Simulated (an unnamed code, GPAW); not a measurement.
# Polarisability and absorbance of two-dimensional WI2O2

Aim: how much light one layer of WI2O2 absorbs, and at which energies. The cell is first relaxed with the unnamed code.

Method: DFT, PBE, plane-wave PAW (GPAW data sets), scalar-relativistic, RPA, optical limit, in GPAW 26.7.0.

### 1. The structure

The cell holds 5 atoms: 1 W, 2 I and 2 O. Cell: a = 3.748 Å, b = 3.905 Å, c = 34.490 Å, α = 90.0°, β = 90.0°, γ = 90.0°. It derives from WI2O2. One layer cut from layered WI2O2. Vacuum lies along c. The height across the vacuum is the one that the program set for its solve, not the one typed.

### 2. Relaxation

The structure was built or cut out here, so it is relaxed before any spectrum is computed.

This step: DFT, PBE, plane-wave PAW, default files, scalar-relativistic, relaxation (unnamed code).

input.yaml reads:

```yaml
crystal:
  lattice:
    - [3.7484, 0.0, 0.0]
    - [0.0, 3.9049, 0.0]
    - [0.0, 0.0, 21.34500075]
  atoms:
    - { symbol: W, position: [0.0, 0.0, 0.5] }
    - { symbol: I, position: [0.0, 0.0, 0.62520498] }
    - { symbol: I, position: [0.0, 0.0, 0.37479502] }
    - { symbol: O, position: [0.5, 0.0, 0.5] }
    - { symbol: O, position: [0.0, 0.5, 0.5] }
  periodic: [true, true, false]
kpoints:
  mp_grid: { grid: [6, 6, 1] }
scf:
  occupations: { method: fermi_dirac, width: 0.05 }
hamiltonian:
  xc: pbe
output:
  forces: true
  stress: true
relax:
  f_tol: 0.02
  max_steps: 50
  cell: {}
```

Launch:

```sh
$ dft run input.yaml --threads 1 --pin off --max-ram 4096MiB --backend cpu --events-out ev --progress --plain --runs-dir out
```

Numbers of over 12 decimals in the logs are rounded to 6 here.

The program printed:

```text
Warning: crystal.periodic: the lattice vector that does not repeat stood 0.000° off the slab's normal, 21.345 Å along it as the deck builds it. The run solves the slab on a vector along the normal, 34.490 Å long, with every atom where it was (on the deck's vector they left 16.00 Å outside them, and the widest stretch free of ions among them is 2.67 Å). A fractional position that the run reports is one of the run's ce [...]
crystal.periodic: the lattice vector that does not repeat stood 0.000° off the slab's normal, 21.345 Å along it as the deck builds it. The run solves the slab on a vector along the normal, 34.490 Å long, with every atom where it was (on the deck's vector they left 16.00 Å outside them, and the widest stretch free of ions among them is 2.67 Å). A fractional position that the run reports is one of the run's cell, which [...]
Engine: dft, aarch64-unknown-linux-gnu
Pseudopotentials: kind: paw
Pseudopotential: W, paw, valence charge 14, recommended cutoff 420 eV (normal), W.paw
Pseudopotential: I, paw, valence charge 17, recommended cutoff 420 eV (normal), I.paw
Pseudopotential: O, paw, valence charge 6, recommended cutoff 420 eV (normal), O.paw
Functional definition: PBE
  parameter kappa = 0.804
  parameter beta = 0.066725
  exchange = pbe_x(kappa = kappa, mu = beta*pi^2/3)
  correlation = pbe_c(beta = beta)
Crystal: 5 atoms, lattice volume = 504.835 Å³
Basis set: ecut = 420 eV, 9839 PW (Γ), exchange–correlation on 54×54×480 points (8 copies of the dense FFT grid, shifted against one another)
Bands: 36, of which v1, the nominal top of the filled ones, is band 30 counted from 1 (29 counted from 0)
Symmetry: 8 space group operations
Space group: Pmmm (ITA 47), of the structure as read, at distance tolerance 8.0e-5 Å
k-points: 16 of 36
Non-local potential: W, projectors of the file, l = 0: 3, l = 1: 2, l = 2: 2, l = 3: 1
Non-local potential: I, projectors of the file, l = 0: 2, l = 1: 2, l = 2: 2, l = 3: 2
Non-local potential: O, projectors of the file, l = 0: 2, l = 1: 2, l = 2: 1
PAW form: soft (Blöchl's): semilocal exchange-correlation on the pseudo side does not see the compensation charge
PAW one-centre angular grid: W, 590 points (default); XC on 64 Gauss nodes
PAW one-centre angular grid: I, 590 points (default); XC on 64 Gauss nodes
PAW one-centre angular grid: O, 110 points (default); XC on 64 Gauss nodes
Initial density: superposition of atomic densities (neutral atoms: chi_scale 0, normalization atom), corrected by the library's trained network
Initial wavefunctions: pseudopotential atomic-orbital guess
Functional: x = pbe(κ = 0.804, μ = 0.219515), c = pbe(β = 0.066725)
SCF iter   1: F=—  HF=-26546.750918 eV  |F-HF|=—  |Δ(HF+E_count)|=         —  Δρ=2.74e-3  dr2=2.51e-1  ethr=1.77e-3  ⟨swp⟩=14.5  Hψ=3624  notcnv=0  defer=1
preconditioner: auto → LDOS  [metal: Δε(μ)=0.070 eV  Ē_g=8.117 eV  σ=0.050 eV  W_gap=0.31  n_scr=64 (ndim 8)  ℏωp=8.7 eV  f_vac=0.739  D(μ)=0.72/eV (n_scr^D=4)  β→1.0]
SCF iter   2: F=—  HF=-26547.141901 eV  |F-HF|=—  |Δ(HF+E_count)|=   3.91e-1  Δρ=1.29e-2  dr2=5.14e0  ethr=4.18e-4  ⟨swp⟩=5.9  Hψ=1553  notcnv=0  defer=16  recentre
SCF iter   3: F=—  HF=-26546.727957 eV  |F-HF|=—  |Δ(HF+E_count)|=   4.14e-1  Δρ=1.52e-3  dr2=5.14e-2  ethr=4.18e-4  ⟨swp⟩=6.5  Hψ=1717  notcnv=0  defer=11
SCF iter   4: F=—  HF=-26546.721626 eV  |F-HF|=—  |Δ(HF+E_count)|=   6.33e-3  Δρ=5.53e-4  dr2=4.30e-3  ethr=8.57e-5  ⟨swp⟩=2.8  Hψ=866  notcnv=0  defer=16
SCF iter   5: F=—  HF=-26546.720998 eV  |F-HF|=—  |Δ(HF+E_count)|=   6.28e-4  Δρ=3.91e-4  dr2=7.98e-4  ethr=7.16e-6  ⟨swp⟩=3.2  Hψ=1102  notcnv=0  defer=16
SCF iter   6: F=—  HF=-26546.720857 eV  |F-HF|=—  |Δ(HF+E_count)|=   1.41e-4  Δρ=7.87e-5  dr2=5.67e-5  ethr=1.33e-6  ⟨swp⟩=2.6  Hψ=853  notcnv=0  defer=16
SCF iter   7: F=—  HF=-26546.720155 eV  |F-HF|=—  |Δ(HF+E_count)|=   7.02e-4  Δρ=4.58e-5  dr2=6.84e-6  ethr=9.45e-8  ⟨swp⟩=2.9  Hψ=1086  notcnv=0  defer=16
SCF iter   8: F=—  HF=-26546.720155 eV  |F-HF|=—  |Δ(HF+E_count)|=   3.43e-7  Δρ=2.19e-5  dr2=1.11e-6  ethr=1.14e-8  ⟨swp⟩=2.9  Hψ=934  notcnv=0  defer=16
SCF iter   9: F=—  HF=-26546.720155 eV  |F-HF|=—  |Δ(HF+E_count)|=   4.35e-7  Δρ=5.71e-6  dr2=2.01e-7  ethr=1.85e-9  ⟨swp⟩=3.0  Hψ=1194  notcnv=0  defer=16
SCF iter  10: F=-26546.720156 eV  HF=-26546.720156 eV  |F-HF|=1.37e-8  |Δ(HF+E_count)|=   6.89e-8  Δρ=1.76e-6  dr2=1.51e-8  ethr=1.67e-10  ⟨swp⟩=6.4  Hψ=2290  notcnv=0
SCF 1 converged in 10 iterations: F = -26546.720156 eV  dr2 = 1.51e-8
  greatest PAW one-centre occupation: 1.000 electrons in one spin orbital (limit 2), on the W atom at site 0 (counted from 0), in its partial waves of l = 0
relax step   1: F+E_penalty+E_count = -26546.72015554 eV  Δ(F+E_penalty+E_count) = +0.000e0 eV  max|allowed force component| = 5.165e-1 eV/Å  Δτ_max = 0.0000 Å  P = +0.232 N/m  Ω = 504.835 Å³  fix = [c, alpha, beta]  reactions: c +0.000 N/m  (10 SCF iters, dr2 threshold 1.00e-7 eV, accepted)
Crystal: 5 atoms, lattice volume = 503.981 Å³
Initial density: handed on by an earlier stage of this run
Initial wavefunctions: those handed on with the density
iter 1 solved again at ethr=1.90e-4 eV; its pass at ethr=3.10e-3 eV (dr2=1.14e-1 eV) is discarded
SCF iter   1: F=—  HF=-26546.821518 eV  |F-HF|=—  |Δ(HF+E_count)|=         —  Δρ=3.11e-3  dr2=1.13e-1  ethr=1.90e-4  ⟨swp⟩=3.1  Hψ=4025  notcnv=0
preconditioner: auto → LDOS  [insulator: Δε(μ)=0.496 eV  Ē_g=8.015 eV  σ=0.050 eV  W_gap=0.58  n_scr=64 (ndim 8)  ℏωp=8.8 eV  f_vac=0.732  D(μ)=0.82/eV (n_scr^D=4)  ε∞_Penn≈2.2  β→1.0]
SCF iter   2: F=—  HF=-26546.933733 eV  |F-HF|=—  |Δ(HF+E_count)|=   1.12e-1  Δρ=7.82e-3  dr2=1.70e0  ethr=1.88e-4  ⟨swp⟩=6.2  Hψ=1878  notcnv=0  defer=2  recentre
SCF iter   3: F=—  HF=-26546.811073 eV  |F-HF|=—  |Δ(HF+E_count)|=   1.23e-1  Δρ=1.65e-3  dr2=2.87e-2  ethr=1.88e-4  ⟨swp⟩=6.1  Hψ=1778  notcnv=0  defer=16
SCF iter   4: F=—  HF=-26546.808595 eV  |F-HF|=—  |Δ(HF+E_count)|=   2.48e-3  Δρ=7.60e-4  dr2=3.01e-3  ethr=4.79e-5  ⟨swp⟩=2.1  Hψ=727  notcnv=0  defer=16
SCF iter   5: F=—  HF=-26546.807922 eV  |F-HF|=—  |Δ(HF+E_count)|=   6.72e-4  Δρ=1.73e-4  dr2=1.49e-4  ethr=5.01e-6  ⟨swp⟩=3.0  Hψ=979  notcnv=0  defer=16
SCF iter   6: F=—  HF=-26546.807199 eV  |F-HF|=—  |Δ(HF+E_count)|=   7.24e-4  Δρ=5.57e-5  dr2=2.86e-5  ethr=2.49e-7  ⟨swp⟩=3.1  Hψ=1141  notcnv=0  defer=16
SCF iter   7: F=—  HF=-26546.807201 eV  |F-HF|=—  |Δ(HF+E_count)|=   1.98e-6  Δρ=1.83e-5  dr2=1.96e-6  ethr=4.77e-8  ⟨swp⟩=2.3  Hψ=773  notcnv=0  defer=16
SCF iter   8: F=-26546.807201 eV  HF=-26546.807202 eV  |F-HF|=1.78e-7  |Δ(HF+E_count)|=   1.00e-6  Δρ=8.07e-6  dr2=3.08e-7  ethr=8.33e-10  ⟨swp⟩=7.0  Hψ=2510  notcnv=0
SCF 2 converged in 8 iterations: F = -26546.807201 eV  dr2 = 3.08e-7
relax step   2: F+E_penalty+E_count = -26546.80720146 eV  Δ(F+E_penalty+E_count) = -8.705e-2 eV  max|allowed force component| = 3.909e-1 eV/Å  Δτ_max = 0.0956 Å  P = -0.312 N/m  Ω = 503.981 Å³  energy of the carried Pulay correction = +2.685e-4 eV  fix = [c, alpha, beta]  reactions: c +0.000 N/m  (8 SCF iters, dr2 threshold 5.00e-7 eV, accepted)
Crystal: 5 atoms, lattice volume = 503.206 Å³
Basis set: ecut = 420 eV, 9803 PW (Γ), exchange–correlation on 54×54×480 points (8 copies of the dense FFT grid, shifted against one another)
iter 1 solved again at ethr=2.84e-5 eV; its pass at ethr=3.10e-3 eV (dr2=1.70e-2 eV) is discarded
SCF iter   1: F=—  HF=-26546.833201 eV  |F-HF|=—  |Δ(HF+E_count)|=         —  Δρ=1.22e-3  dr2=1.82e-2  ethr=2.84e-5  ⟨swp⟩=2.5  Hψ=3584  notcnv=0
preconditioner: auto → LDOS  [insulator: Δε(μ)=0.392 eV  Ē_g=8.061 eV  σ=0.050 eV  W_gap=0.66  n_scr=64 (ndim 8)  ℏωp=8.8 eV  f_vac=0.735  D(μ)=0.84/eV (n_scr^D=6)  ε∞_Penn≈2.2  β→1.0]
SCF iter   2: F=—  HF=-26546.843341 eV  |F-HF|=—  |Δ(HF+E_count)|=   1.01e-2  Δρ=2.03e-3  dr2=1.01e-1  ethr=2.84e-5  ⟨swp⟩=3.6  Hψ=1387  notcnv=0  recentre
SCF iter   3: F=—  HF=-26546.831315 eV  |F-HF|=—  |Δ(HF+E_count)|=   1.20e-2  Δρ=4.94e-4  dr2=2.70e-3  ethr=2.84e-5  ⟨swp⟩=4.8  Hψ=1554  notcnv=0  defer=11
SCF iter   4: F=—  HF=-26546.831068 eV  |F-HF|=—  |Δ(HF+E_count)|=   2.46e-4  Δρ=2.17e-4  dr2=2.23e-4  ethr=4.50e-6  ⟨swp⟩=2.2  Hψ=815  notcnv=0  defer=11
SCF iter   5: F=—  HF=-26546.830304 eV  |F-HF|=—  |Δ(HF+E_count)|=   7.64e-4  Δρ=3.28e-5  dr2=2.46e-6  ethr=3.72e-7  ⟨swp⟩=2.9  Hψ=926  notcnv=0  defer=11
SCF iter   6: F=-26546.830307 eV  HF=-26546.830307 eV  |F-HF|=1.55e-7  |Δ(HF+E_count)|=   2.64e-6  Δρ=1.00e-5  dr2=2.51e-7  ethr=8.33e-10  ⟨swp⟩=7.8  Hψ=2853  notcnv=0
SCF 3 converged in 6 iterations: F = -26546.830307 eV  dr2 = 2.51e-7
relax step   3: F+E_penalty+E_count = -26546.83030670 eV  Δ(F+E_penalty+E_count) = -2.311e-2 eV  max|allowed force component| = 5.220e-2 eV/Å  Δτ_max = 0.0398 Å  P = +0.035 N/m  Ω = 503.206 Å³  energy of the carried Pulay correction = +5.124e-4 eV  fix = [c, alpha, beta]  reactions: c +0.000 N/m  (6 SCF iters, dr2 threshold 5.00e-7 eV, accepted)
[...]
relax step   4: F+E_penalty+E_count = -26546.83057434 eV  Δ(F+E_penalty+E_count) = -2.676e-4 eV  max|allowed force component| = 8.877e-4 eV/Å  Δτ_max = 0.0056 Å  P = +0.002 N/m  Ω = 503.406 Å³  energy of the carried Pulay correction = +4.494e-4 eV  fix = [c, alpha, beta]  reactions: c +0.000 N/m  (5 SCF iters, dr2 threshold 1.70e-7 eV, accepted)
[...]
relax step   5: F+E_penalty+E_count = -26546.83090700 eV  Δ(F+E_penalty+E_count) = -3.327e-4 eV  max|allowed force component| = 9.403e-4 eV/Å  Δτ_max = 0.0000 Å  P = +0.005 N/m  Ω = 503.406 Å³  fix = [c, alpha, beta]  reactions: c +0.000 N/m  stress off target by 5.16e-2 N/m on what of the cell is left free  SCF on the basis re-selected at this cell (its energy is not comparable with the rows above)  (9 SCF iters)
[...]
relax step   6: F+E_penalty+E_count = -26546.83090982 eV  Δ(F+E_penalty+E_count) = -2.822e-6 eV  max|allowed force component| = 9.979e-6 eV/Å  Δτ_max = 0.0001 Å  P = +0.001 N/m  Ω = 503.425 Å³  energy of the carried Pulay correction = -6.027e-6 eV  fix = [c, alpha, beta]  reactions: c +0.000 N/m  (6 SCF iters, dr2 threshold 2.83e-9 eV, accepted)
iter 1 solved again at ethr=7.37e-7 eV; its pass at ethr=3.10e-3 eV (dr2=4.42e-4 eV) is discarded
SCF iter   1: F=—  HF=-26546.831241 eV  |F-HF|=—  |Δ(HF+E_count)|=         —  Δρ=2.43e-5  dr2=1.93e-7  ethr=7.37e-7  ⟨swp⟩=5.3  Hψ=5520  notcnv=0
eigensolver tolerance schedule: the retry pair's looser diagonalisation over-reported the residual by 2285.80 of it (diagonalisation noise at 1.19 of the residual, at the tolerance the schedule requests for it); recorded, not acted on — ethr = c·dr2/N_el stays at c = 1.0e-1
preconditioner: auto → LDOS  [insulator: Δε(μ)=0.462 eV  Ē_g=8.069 eV  σ=0.050 eV  W_gap=0.67  n_scr=64 (ndim 8)  ℏωp=8.8 eV  f_vac=0.735  D(μ)=0.84/eV (n_scr^D=6)  ε∞_Penn≈2.2  β→1.0]
SCF iter   2: F=—  HF=-26546.830927 eV  |F-HF|=—  |Δ(HF+E_count)|=   3.14e-4  Δρ=1.69e-5  dr2=1.31e-6  ethr=3.22e-10  ⟨swp⟩=5.4  Hψ=2049  notcnv=0
SCF iter   3: F=—  HF=-26546.830927 eV  |F-HF|=—  |Δ(HF+E_count)|=   2.29e-7  Δρ=5.63e-6  dr2=6.32e-8  ethr=3.22e-10  ⟨swp⟩=3.1  Hψ=1049  notcnv=0
SCF iter   4: F=—  HF=-26546.830919 eV  |F-HF|=—  |Δ(HF+E_count)|=   7.89e-6  Δρ=2.97e-6  dr2=2.20e-8  ethr=1.05e-10  ⟨swp⟩=2.8  Hψ=923  notcnv=0
SCF iter   5: F=—  HF=-26546.830926 eV  |F-HF|=—  |Δ(HF+E_count)|=   7.83e-6  Δρ=1.56e-6  dr2=4.96e-8  ethr=3.66e-11  ⟨swp⟩=3.0  Hψ=924  notcnv=0
SCF iter   6: F=—  HF=-26546.830926 eV  |F-HF|=—  |Δ(HF+E_count)|=  4.22e-10  Δρ=2.12e-7  dr2=4.41e-10  ethr=3.66e-11  ⟨swp⟩=2.5  Hψ=704  notcnv=0
SCF iter   7: F=—  HF=-26546.830927 eV  |F-HF|=—  |Δ(HF+E_count)|=   7.17e-8  Δρ=9.84e-8  dr2=3.12e-11  ethr=1.00e-12  ⟨swp⟩=3.6  Hψ=1270  notcnv=0
SCF iter   8: F=-26546.830927 eV  HF=-26546.830927 eV  |F-HF|=1.67e-10  |Δ(HF+E_count)|=   1.94e-9  Δρ=2.54e-8  dr2=1.17e-12  ethr=1.00e-12  ⟨swp⟩=9.4  Hψ=3304  notcnv=0
SCF 7 converged in 8 iterations: F = -26546.830927 eV  dr2 = 1.17e-12
relax step   7: F+E_penalty+E_count = -26546.83092657 eV  Δ(F+E_penalty+E_count) = -1.675e-5 eV  max|allowed force component| = 7.225e-6 eV/Å  Δτ_max = 0.0000 Å  P = +0.001 N/m  Ω = 503.425 Å³  fix = [c, alpha, beta]  reactions: c +0.000 N/m  stress off target by 2.53e-3 N/m on what of the cell is left free  SCF on the basis re-selected at this cell (its energy is not comparable with the rows above)  (8 SCF iters)
basis re-selected at this cell: Δ(F+E_penalty+E_count) = -1.675e-5 eV, ΔP = +0.000 N/m vs the last step (what re-selecting the basis moved, of the pressure what is left beyond the Pulay correction that the steps carried, after the strain that the cell walked since its last selection, with what the two solves' SCF thresholds leave and, on support functions, any second-order correction that the steps lacked; it is no m [...]
SCF converged after 8 iterations
Free energy (F): -26546.830927 eV
Harris-Foulkes:  -26546.830927 eV  (|F-HF|=1.67e-10)
Internal energy: -26546.823977 eV  (E = F + TS)
E sigma→0 (E₀):  -26546.827452 eV
Entropy (-TS):   -0.006949 eV (-1.390 meV/atom)
Fermi energy:    -5.220925 eV
--- Per-component energies (eV) ---
  E_band       = -1806.227878
  E_kinetic    = 1170.454158
  E_local      = -144636.529569  (includes V_loc(G=0)·N_el)
  E_nonlocal   = -87.857499
  E_hartree    = 71726.305085
  E_xc         = -666.448761
  E_vxc        = -678.473151  (∫ρ·V_xc dr)
  E_paw        = -18509.125120  (= ΣΔE_a)
  E_vpaw       = -1026.437070  (= ΣTr[D̂ρ^β])
  E_aug_tail   = 0.004889  (compensation charges beyond the density's cutoff)
  E_ewald      = 64456.372841
  E_smearing   = -0.006949  (= −TS)
  E_closure    = 0.000000  (closes the sum)
  Σ components = -26546.830927   (vs F -26546.830927, Δ=0.00e0)
--- Forces (eV/Å), atoms counted from 1 ---
  atom   1  W     -0.00000000     0.00000000     0.00000000
  atom   2  I      0.00000000     0.00000000     0.00000722
  atom   3  I      0.00000000     0.00000000    -0.00000722
  atom   4  O      0.00000000     0.00000000     0.00000000
  atom   5  O     -0.00000000     0.00000000     0.00000000
  max |Σ_I F_I| component: 1.58e-29 eV/Å
--- 2D stress c σ (N/m, compression-positive) ---
        0.002526       0.000000       0.000000
        0.000000      -0.001241       0.000000
        0.000000       0.000000       0.000000
  P = ½ c Tr σ = 0.0006 N/m
--- Relaxed structure (5 steps of the walk, 5 accepted, 2 SCFs on fresh bases) ---
  F+E_penalty+E_count = -26546.83092657 eV   max|allowed force component| = 7.225e-6 eV/Å   (the final SCF, on the basis selected at the relaxed cell)
  cell:  # Å, volume = 503.4254 Å³
    - [3.820474, 0.0, 0.0]
    - [0.0, 3.820539, 0.0]
    - [0.0, 0.0, 34.490002]
  atoms:
    - { symbol: W, position: [0, 0.0, 0.309438] }
    - { symbol: I, position: [0, 0.0, 0.388373] }
    - { symbol: I, position: [0, 0.0, 0.230502] }
    - { symbol: O, position: [0.5, 0.0, 0.309438] }
    - { symbol: O, position: [0, 0.500000, 0.309438] }
```

Run time: 2.2 min. Hardware: 1 thread of Arm Neoverse V1, shared host; peak memory 0.72 GiB.

With the open boundary the program solves in a cell lengthened to 34.5 Å along the normal; volumes below are of that cell.

The steps of the relaxation:

```tsv
step	energy less that of the first step (eV)	largest force component (eV/Å)	volume (Å³)
1	0.0000	0.5165	504.83
2	-0.0870	0.3909	503.98
3	-0.1102	0.0522	503.21
4	-0.1104	0.0009	503.41
5*	-0.1108	0.0009	503.41
6	-0.1108	0.0000	503.43
7*	-0.1108	0.0000	503.43
```

Relaxation steps marked * repeat the geometry before them on a plane-wave basis chosen anew for their cell, so energy and pressure can jump there.

The run keeps the 8 symmetry operations that it works with, so distortions that break them were not tested.

```tsv
cell as run	before	after	change
a (Å)	3.748	3.820	+1.9 %
b (Å)	3.905	3.821	-2.2 %
```

The atoms that moved most (Å, along periodic axes as changes of fractional coordinates times the final cell, across vacuum about the mean position):

```tsv
atom	dx	dy	dz	length
I2	0.000	0.000	0.050	0.050
I3	0.000	0.000	-0.050	0.050
```

Final coordinates:

```
W I O
1.0
     3.82047    0.00000    0.00000
     0.00000    3.82054    0.00000
     0.00000    0.00000   34.49000
W I O
1 2 2
Direct
  0.00000 0.00000 0.30944
  0.00000 0.00000 0.38837
  0.00000 0.00000 0.23050
  0.50000 0.00000 0.30944
  0.00000 0.50000 0.30944
```

(Continued in part 2 of 2.)

[Machine, clock and banner lines and Python warnings are left out of the logs.]

[Logs are printed without paths, hosts, clocks, repeated set-up lines and the standing remarks that a program may print on its own settings, such as how far it seeks lower states.]

[Hosts, paths, dates, database ids (printed as entryN), source tags and the programs' standing remarks are cut or masked in the printed files.]
